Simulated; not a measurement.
# The complex V_F-H in LiF (Fm-3m) at charge 0, part 2 of 2

How does the lattice of LiF (Fm-3m) respond to V_F-H at charge 0, and which states lie at the filling edge? The model is a cell of 54 host atoms with 1 F taken out and 1 H put in.

Plane-wave PAW DFT, PBEsol; relaxation and single points of a defect supercell.

So far. Step 2 (Geometry, PBEsol): Neighbours of the added atoms: H54: Li34 2.01, Li44 2.01, Li32 2.01 Å.

## 3. Single point

Level of this step: plane-wave PAW DFT, PBEsol; single point of a neutral defect supercell on the structure relaxed with PBEsol; PAW set soft_1.

Defect states can disperse in a cell of this size, so the energy is taken again at a 2×2×2 shifted mesh, on the relaxed structure. This run also reports how far each state near the gap is spread.

The sampling is now a 2×2×2 shifted mesh.

q0.point/input.yaml reads:

```yaml
crystal:
  checkpoint: "../q0.relax.run"
  host: checkpoint
basis:
  ecutwfc: 420
  xc_grid: 2
hamiltonian:
  xc: pbesol
  pseudopotentials: { kind: paw, paw: { folder: soft_1 }, xc_functional: pbe }
kpoints:
  mp_grid: { grid: [2, 2, 2], shift: [0.5, 0.5, 0.5] }
scf:
  occupations: { method: fermi_dirac, width: 0.01 }
  max_iter: 100
output:
  forces: true
  eigenvalues: true
  charged_corrections:
    epsilon: 2.09
    static_epsilon: 9.46
    defect_position: [0.5, 0.5, 0.5]
  eigenstates: { localisation: true }
  populations: true
  band_densities: [{ bands: [v1, v1] }, { bands: [c1, c1] }]
  write_density: true
  write_potential: true
  volumetric_format: npy
  elf: true
checkpoint:
  read: "../q0.relax.run"
  write: "../q0.point.run"
  compress: false
  write_wavefunctions: false
  write_every: 100000
```

Launch:

```sh
> dft run input.yaml --threads 4 --pin off --max-ram 7536MiB --backend cpu --events-out ev --progress --plain --runs-dir out
```

Numbers of over 12 decimals in the logs are rounded to 6 here.

The program printed:

```text
[...]
crystal.checkpoint: the structure is that of <dir>, a `relax` run, at its step 4: its result, under pbesol at a charge of 0 e; 54 atoms read, 0 with a starting moment; crystal.structure_sha256 for this input is
[...]
Crystal: 54 atoms, lattice volume = 434.138 Å³
Basis set: ecut = 420 eV, 8441 PW (Γ), exchange–correlation on 120×120×120 points (8 copies of the dense FFT grid, shifted against one another)
Bands: 186, of which v1, the nominal top of the filled ones, is band 132 counted from 1 (131 counted from 0)
Symmetry: 1 space group operations
[...]
k-points: 4 of 8 (time reversal used)
[...]
iter 1 solved again at ethr=7.59e-7 eV; its pass at ethr=3.10e-3 eV (dr2=2.00e-3 eV) is discarded
[...]
SCF iter   6: F=-26389.964343 eV  HF=-26389.964343 eV  |F-HF|=5.69e-9  |Δ(HF+E_count)|=   1.51e-7  Δρ=1.65e-6  dr2=1.29e-8  ethr=3.79e-11  ⟨swp⟩=21.0  Hψ=5673  notcnv=0
SCF 1 converged in 6 iterations: F = -26389.964343 eV  dr2 = 1.29e-8
[...]
SCF converged after 6 iterations
Free energy (F): -26389.964343 eV
[...]
Internal energy: -26389.964343 eV  (E = F + TS)
E sigma→0 (E₀):  -26389.964343 eV
Fermi energy:    6.663062 eV
[...]
--- Forces (eV/Å), atoms counted from 1 ---
  atom   1  Li    -0.00045970     0.00036281    -0.00018162
  atom   2  F      0.00024836     0.00013406     0.00016082
  [... 13 atoms left out ...]
  atom  16  F     -0.00132378     0.00131383     0.00000679
  [... 9 atoms left out ...]
  atom  26  F      0.00101843     0.00165296     0.00137849
  [... 1 atom left out ...]
  atom  28  Li     0.00373094     0.00620396     0.01459642
  [... 2 atoms left out ...]
  atom  31  F     -0.00012806     0.00038706    -0.00071398
  atom  32  Li     0.00408061     0.01387224     0.00614733
  [... 1 atom left out ...]
  atom  34  Li    -0.01350487    -0.00439493    -0.00363400
  [... 9 atoms left out ...]
  atom  44  Li     0.01449889     0.00404555     0.00342598
  [... 1 atom left out ...]
  atom  46  Li    -0.00405341    -0.01522179    -0.00596773
  [... 3 atoms left out ...]
  atom  50  Li    -0.00359297    -0.00608782    -0.01440820
  [... 3 atoms left out ...]
  atom  54  H      0.00018526    -0.00039882     0.00009912
  max |Σ_I F_I| component: 1.47e-5 eV/Å
--- Band table (eV) ---
[...]
[... further k-points left out ...]
--- Löwdin populations: 54 sites ---
  site symbol       q [e]
     0     Li      2.2211
     1      F      7.7196
  [... 13 atoms left out ...]
    15      F      7.7213
  [... 9 atoms left out ...]
    25      F      7.7213
  [... 1 atom left out ...]
    27     Li      2.2447
  [... 2 atoms left out ...]
    30      F      7.7213
    31     Li      2.2447
  [... 1 atom left out ...]
    33     Li      2.2448
  [... 9 atoms left out ...]
    43     Li      2.2447
  [... 1 atom left out ...]
    45     Li      2.2447
  [... 3 atoms left out ...]
    49     Li      2.2447
  [... 3 atoms left out ...]
    53      H      1.5671
  spilling = 0.006031 (of n_electrons = 264.000000)
--- Band densities, each state counted as filled ---
  window                                       electrons  max residual (eV)  cut levels
  bands: [v1, v1]                               2.000000             3.4e-9           0
  bands: [c1, c1]                               2.000000             7.0e-5           0
```

It took 26 s on 4 threads of Arm Neoverse V1, shared host; peak memory 1.7 GiB; 98 s of CPU time.

The column dr2 measures how far the density is from self-consistency, as an energy; F and HF (Harris–Foulkes) agree once it is small.

Under PBEsol at a 2×2×2 shifted mesh the largest force component on this structure is 0.02 eV/Å.

States next to the filling edge at the first k-point, on the run's own zero (eigenstates.tsv). The participation number counts the atoms that a state is spread over, of 54; bands count from 0.

```
spin  band  energy (eV)  occupation  participation  largest share on  share
both   126        0.678        2.00           24.9               F39   0.05
both   127        0.707        2.00           24.1                F2   0.06
both   128        0.707        2.00           24.1               F53   0.06
both   129        0.802        2.00           25.3                F6   0.05
both   130        0.802        2.00           25.3               F18   0.05
both   131        3.009        2.00            2.3               H54   0.65
both   132       10.227        0.00           52.1               Li1   0.03
both   133       10.958        0.00           40.8               H54   0.07
both   134       11.243        0.00           26.6               H54   0.11
both   135       11.243        0.00           26.6               H54   0.11
both   136       11.562        0.00           49.4               F53   0.03
```

Under PBEsol at the first k-point of a 2×2×2 shifted mesh, the highest filled state is spread over 2 of 54 atoms, and the lowest empty one, 7.22 eV above it, is spread over 52 of 54 atoms.

Valence electrons by atom (Löwdin), nearest atoms first, with the excess over far atoms of the same element, which can also hold differences between inequivalent host sites (the log counts sites from 0):

```
atom  distance from the centre (Å)  electrons  excess
 H54                          0.01      1.567       -
Li32                          2.01      2.245   0.024
Li50                          2.01      2.245   0.024
Li44                          2.01      2.245   0.024
Li34                          2.01      2.245   0.024
Li28                          2.02      2.245   0.024
Li46                          2.02      2.245   0.024
 F31                          2.83      7.721   0.002
```

Smooth density of the highest filled band in the ac plane at fractional y = 0.500, through the centre, with atoms of F and H within 0.45 Å of it.

Ten steps, logarithmic in the rise over the least value, from '0' (0.0 Å⁻³) to '9' (1.2 Å⁻³), each cell a mean:
```
000000000000000000000000
001100000001100000000000
002310000002310000000000
001331000002310000000000
000033100003410000000000
000012000000210000000000
000000001110000000000000
000000012232100000000000
000000013444321000000000
000000023566542100000000
001121013578864200111100
002343013579985310243310
001223101368986420032210
000000000246776431000000
000000000123555421000000
000000000001233321000000
000000000000112110000000
000000000001000000010000
000000000003310000241000
000000000002420000133100
000000000002310000003310
000000000001210000001210
000000000000000000000000
000000000000000000000000
```
Columns run along a (8.5 Å), rows up along c (8.5 Å). Atoms in or near the plane, at fractional coordinates: F at (0.17, 0.17), F at (0.17, 0.50), F at (0.17, 0.83), F at (0.50, 0.17), F at (0.50, 0.83), F at (0.83, 0.17), F at (0.83, 0.50), F at (0.83, 0.83), H at (0.50, 0.50).

Smooth density of the lowest empty band in the ac plane at fractional y = 0.500, through the centre, with atoms of F and H within 0.45 Å of it.

Ten steps, logarithmic in the rise over the least value, from '0' (0.000 Å⁻³) to '9' (0.053 Å⁻³), each cell a mean:
```
654445544323444443334566
531224554112234442022456
534773454157633442376345
535997245359962443389624
543797245426761344258723
554244146642220244323303
455433456664311344443223
444555667765433334444444
433345677766543332234444
411224667766443331012344
415872466665444431266334
424895245555545543279624
442685134444556655269723
443243023334566666425512
444421123334567776643113
444444333334567776655444
433344443223466765444554
420223443101246664122455
414652344135524553477345
534895244248972453499724
542686234426872354279724
554244034432441345435424
665432234444211345543345
665554444444444444455556
```
Columns run along a (8.5 Å), rows up along c (8.5 Å). Atoms in or near the plane, at fractional coordinates: F at (0.17, 0.17), F at (0.17, 0.50), F at (0.17, 0.83), F at (0.50, 0.17), F at (0.50, 0.83), F at (0.83, 0.17), F at (0.83, 0.50), F at (0.83, 0.83), H at (0.50, 0.50).

Electrostatic potential energy in the ac plane at fractional y = 0.500, through the centre, with atoms of F and H within 0.45 Å of it. With pseudopotentials it is smooth inside the atoms' cores, unlike the true potential.

Ten even steps from '_' (-40 eV) to '@' (8 eV), each cell a mean:
```
@@@@@@@@@@@@@@@@@@@@@@@@@@@@@@@@@@@@@@@@@@@@@@@@
@@@@##**%%@@@@@@@@@@##**%%@@@@@@@@@@##**%%@@@@@@
@@@@==..::##@@@@@@@@==..::##@@@@@@@@==..--##@@@@
@@@@++____--%%@@@@@@++____::%%@@@@@@++____--%%@@
@@@@%%--__..##@@@@@@%%--__..##@@@@@@%%::__..**@@
@@@@@@%%++==%%@@@@@@@@%%++==%%@@@@@@@@%%++==%%@@
@@@@@@@@@@@@@@@@@@@@@@@@@@@@@@@@@@@@@@@@@@@@@@@@
@@@@@@@@@@@@@@@@@@@@@@@@@@@@@@@@@@@@@@@@@@@@@@@@
@@@@@@@@@@@@@@@@@@@@@@@@@@@@@@@@@@@@@@@@@@@@@@@@
@@@@%%##%%@@@@@@@@@@@@@@@@@@@@@@@@@@%%##%%@@@@@@
@@@@==..::##@@@@@@@@@@####@@@@@@@@@@==..::##@@@@
@@@@++____--%%@@@@@@@@==--##@@@@@@@@++____--%%@@
@@@@%%--__..##@@@@@@@@%%++##@@@@@@@@%%--__..**@@
@@@@@@%%++==%%@@@@@@@@@@@@@@@@@@@@@@@@%%++==##@@
@@@@@@@@@@@@@@@@@@@@@@@@@@@@@@@@@@@@@@@@@@@@@@@@
@@@@@@@@@@@@@@@@@@@@@@@@@@@@@@@@@@@@@@@@@@@@@@@@
@@@@@@@@@@@@@@@@@@@@@@@@@@@@@@@@@@@@@@@@@@@@@@@@
@@@@####%%@@@@@@@@@@####%%@@@@@@@@@@%%##%%@@@@@@
@@@@==..::##@@@@@@@@==..--##@@@@@@@@==..--##@@@@
@@@@++____::%%@@@@@@==____::%%@@@@@@++____::%%@@
@@@@%%--__..##@@@@@@%%--__..##@@@@@@%%--__..**@@
@@@@@@%%++==%%@@@@@@@@%%++==%%@@@@@@@@%%++==##@@
@@@@@@@@@@@@@@@@@@@@@@@@@@@@@@@@@@@@@@@@@@@@@@@@
@@@@@@@@@@@@@@@@@@@@@@@@@@@@@@@@@@@@@@@@@@@@@@@@
```
Columns run along a (8.5 Å; values clipped at the 3rd and 97th percentile), rows up along c (8.5 Å). Atoms in or near the plane, at fractional coordinates: F at (0.17, 0.17), F at (0.17, 0.50), F at (0.17, 0.83), F at (0.50, 0.17), F at (0.50, 0.83), F at (0.83, 0.17), F at (0.83, 0.50), F at (0.83, 0.83), H at (0.50, 0.50).

From the caveats of place-levels on the PBEsol run of this state at a 2×2×2 shifted mesh, each cut to its opening words:

- charge 0: its alignment with the host at atomic sites is doubtful: the cell is too small to show whether the defect's potential has decayed: take a larger one

## 4. Results

| Property | Result |
| --- | --- |
| charge | 0 |
| total moment | none, the run has no spin polarisation |
| energy gained in the first finished relaxation of this state as set up | 0.43 eV, from the start as set up |
| largest displacement from the places given at the start | 0.33 Å |
| atoms nearest to the centre | H 0.01, Li 2.01, Li 2.01, Li 2.01, Li 2.01, Li 2.02, Li 2.02 Å |
| highest filled state at the first k-point | spread over 2 of 54 atoms |
| lowest empty state at the first k-point | 7.22 eV above it, spread over 52 of 54 atoms |

In words: At charge 0 the cell relaxes by 0.43 eV from its start (a figure that depends in part on that start) in its first finished relaxation; after the last one (PBEsol) atoms stand up to 0.33 Å from the places given at the start; at the first k-point the highest filled state is spread over 2 of 54 atoms and the lowest empty one lies 7.22 eV above it. place-levels (PBEsol) holds charge 0 at 0 μB (lowest) and 2 μB (5.61 eV over the lowest), and puts (+1/0) at 1.90 eV above the valence top, with a gap of 9.06 eV. The energy fell by 0.432 eV from the randomly displaced start; against the sites as typed, H54 ends farthest off, by 0.33 Å, once the mean shift is taken out. Limits: the images are only 8.5 Å apart; PBEsol makes the gap too small and tends to spread out bound carriers.

[Logs are printed without paths, hosts, clocks, repeated set-up lines and the standing remarks that a program may print on its own settings, such as how far it seeks lower states.]

[Hosts, paths, dates, database ids (printed as entryN), source tags and the programs' standing remarks are cut or masked in the printed files.]

[A defect's name tells the site on which it was built; relaxed atoms can leave that site.]

[For some hosts the program warned that the k-mesh of the response run may be too coarse for force constants and the static dielectric constant; such warnings are not shown here.]
